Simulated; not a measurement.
# CdI2: what the settings do to the optical spectrum, part 2 of 2

Settings are changed, step by step, from a base run on CdI2. The cell comes from an older database entry, whose edges can differ from later determinations, mostly by under a per cent.

DFT, PBE, plane-wave PAW, default files, scalar-relativistic, independent-particle optical response without local fields.

So far, electronic dielectric constant ε∞, mean over x, y and z (by symmetry where fewer were run): step 2 (spectrum) 6.03.

In doubt: masses and optical values from hybrid runs of this build are listed as unsure, which bears on optical spectra.

**5. Functional LDA (continued)**

The Im ε, E ∥ x or y has structure finer than the step of the table below, so its rows give means over 0.5 eV, whole bins alone (the curve runs from 0 to 20 eV). Peaks (eV: height): base run 3.95: 10.2, 5.40: 10.5, 6.50: 7.41, 8.05: 6.40; functional LDA 3.75: 10.8, 5.10: 10.6, 6.35: 7.48, 7.95: 6.23.

The runs together, line E ∥ x or y. Table of Im ε, E ∥ x or y by photon energy; means over each step:

```
photon energy (eV)  base run  functional LDA
               2.0         0          1.8e-4
               2.5    0.0833           0.638
               3.0      1.52            2.56
               3.5      4.25            6.68
               4.0      9.15            9.20
               4.5      7.02            6.31
               5.0      6.44            8.94
               5.5      9.98            9.37
               6.0      6.66            5.99
               6.5      6.75            6.77
               7.0      5.39            5.02
               7.5      5.12            4.95
               8.0      5.56            5.45
               8.5      3.78            3.28
               9.0      2.77            2.85
               9.5      2.82            2.66
              10.0      2.10            2.01
              10.5      1.76            1.61
              11.0      1.39            1.36
              11.5      1.24            1.16
              12.0      1.08            1.07
              12.5      1.10            1.12
              13.0      1.06           0.999
              13.5     0.998            1.01
              14.0      1.08            1.08
              14.5     0.893           0.803
              15.0     0.587           0.548
              15.5     0.502           0.488
              16.0     0.466           0.478
              16.5     0.513           0.503
              17.0     0.463           0.458
              17.5     0.474           0.480
              18.0     0.432           0.458
              18.5     0.447           0.445
              19.0     0.399           0.410
              19.5     0.371           0.371
```

ε∞ goes from 6.03 to 6.41, the least direct gap goes from 2.63 to 2.36 eV, the onset goes from 2.67 to 2.45 eV and the main peak, at 5.39 eV before, now lies at 3.77 eV, at about the same cost.

**6. Spin-orbit coupling**

Spin-orbit coupling splits p, d and f bands, most on heavy atoms, and doubles the states to solve for.

This step: DFT, PBE, plane-wave PAW, default files, with spin-orbit coupling, independent-particle optical response without local fields.

File input.yaml:

```yaml
crystal:
  lattice:
    - [4.244, 0.0, 0.0]
    - [-2.122, 3.6754118137, 0.0]
    - [0.0, 0.0, 6.859]
  atoms:
    - { symbol: I, position: [0.6666666667, 0.3333333333, 0.7508] }
    - { symbol: I, position: [0.3333333333, 0.6666666667, 0.2492] }
    - { symbol: Cd, position: [0.0, 0.0, 0.0] }
kpoints:
  mp_grid: { grid: [6, 6, 4] }
scf:
  occupations: { method: fixed }
hamiltonian:
  xc: pbe
  pseudopotentials: { kind: paw_fr }
magnetization:
  noncollinear: true
  spin_orbit: true
output:
  optics:
    e_range: [0, 20]
    de: 0.05
    sigma: 0.1
    nscf_kmesh: { grid: [9, 9, 4] }
    bands: { spectra_wanted_up_to: 20 }
```

Run with:

```console
$ dft run input.yaml --threads 4 --pin off --max-ram 8192MiB --backend cpu --events-out ev --progress --plain --runs-dir out
```

It took 17 min on 4 threads of Arm Neoverse V1, shared host; peak memory 3.6 GiB; 50 min of CPU time.

Read-outs, printed or worked out from the files:

| Item | Value |
| --- | --- |
| electronic dielectric constant ε∞, mean over x, y and z (by symmetry where fewer were run) | 6.124 |
| absorption onset, first axis (α over 10⁴ cm⁻¹, or the direct gap if that lies higher) | 2.427 eV |
| main peak of Im epsilon, first axis | 5.086 eV |
| photocurrent from vertical transitions in a film 500 nm thick on a perfect mirror (two passes), AM1.5G, no front reflection, all carriers collected | 7.400 mA/cm² |
| least direct gap on the mesh | 2.332 eV |
| bands summed | 151 |
| spectra valid up to | 28.06 eV |
| program's estimate of the k-sum error in Im epsilon | 0.13 % |
| electrons in the f-sum | 33.20 |

The Im ε, E ∥ x or y has structure finer than the step of the table below, so its rows give means over 1 eV, whole bins alone (the curve runs from 0 to 20 eV). Peaks (eV: height): base run 4.0: 10.2, 5.4: 10.5, 6.5: 7.41, 8.1: 6.40; spin-orbit coupling 4.3: 8.25, 5.1: 9.58, 5.8: 9.35.

The runs together, line E ∥ x or y. Im ε, E ∥ x or y against photon energy; means over each step:

```
photon energy (eV)  base run  spin-orbit coupling
                 1         0                    0
                 2    5.4e-5               0.0426
                 3      1.66                 2.65
                 4      7.86                 7.26
                 5      7.30                 7.17
                 6      7.39                 7.53
                 7      5.69                 5.43
                 8      5.16                 4.89
                 9      2.93                 3.09
                10      2.19                 2.14
                11      1.43                 1.51
                12      1.10                 1.13
                13      1.05                 1.05
                14      1.05                 1.01
                15     0.619                0.663
                16     0.482                0.489
                17     0.484                0.480
                18     0.444                0.457
                19     0.404                0.406
```

ε∞ goes from 6.03 to 6.12, the least direct gap goes from 2.63 to 2.33 eV, the onset goes from 2.67 to 2.43 eV and the main peak goes from 5.39 to 5.09 eV, at 12 times the base run's time.

**7. The ladder**

Times are for 4 threads of Arm Neoverse V1, shared host. Results by setting:

```
no.                                                        run  electronic dielectric constant ε∞, mean over x, y and z (by symmetry where fewer were run)  least direct gap on the mesh (eV)    time  memory (GiB)
  1                                                   spectrum                                                                                       6.034                              2.631    88 s           1.4
  2  base functional on a coarse mesh, 6×6×4 (k not converged)                                                                                       5.891                              2.630   3.4 s          0.38
  3                             hybrid HSE06 (k not converged)                                                                                       4.710                              3.658  22 min           2.1
  4                                             functional LDA                                                                                       6.409                              2.357    90 s           1.4
  5                                        spin-orbit coupling                                                                                       6.124                              2.332  17 min           3.6
```

**8. What came out**

```yaml
electronic_dielectric_constant_eps_infinity_mean_over_x_y_and_z_by_symmetry_where_fewer_were_run_independent_particles: 6.03
absorption_onset_first_axis_alpha_over_1e4_cm_minus1_or_the_direct_gap_if_that_lies_higher: 2.67 eV
main_peak_of_im_epsilon_first_axis: 5.39 eV
centre_of_weight_of_the_strongest_loss_peak_in_the_window_first_axis: 16.4 eV
photocurrent_from_vertical_transitions_in_a_film_500_nm_thick_on_a_perfect_mirror_two_passes_am1p5g_no_front_reflection_all_carriers_collected: 4.31 mA/cm²
```

What this shows: ε∞ moves most in “hybrid HSE06, against base functional on a coarse mesh, 6×6×4” (-20 %), “functional LDA” (+6 %) and “spin-orbit coupling” (+1 %). The absorption coefficient passes 10⁴ cm⁻¹ at 2.67 eV, inside the visible range. Across the runs of step 7 the electronic dielectric constant ε∞, mean over x, y and z (by symmetry where fewer were run) runs from 4.71 (hybrid HSE06 (k not converged)) to 6.41 (functional LDA), while the wall time spans a factor of 392. Excitons and phonon-assisted transitions are missing, and so are local fields; PBE gaps are as a rule too small, which pulls the onset down and ε∞ up. In the base run ε includes the program's bounded estimate of what the bands above those summed add. Spin-orbit coupling is left out of the base run although heavy atoms are present.

[Logs are printed without paths, hosts, clocks, repeated set-up lines and the standing remarks that a program may print on its own settings, such as how far it seeks lower states.]

[Hosts, paths, dates, database ids (printed as entryN), source tags and the programs' standing remarks are cut or masked in the printed files.]
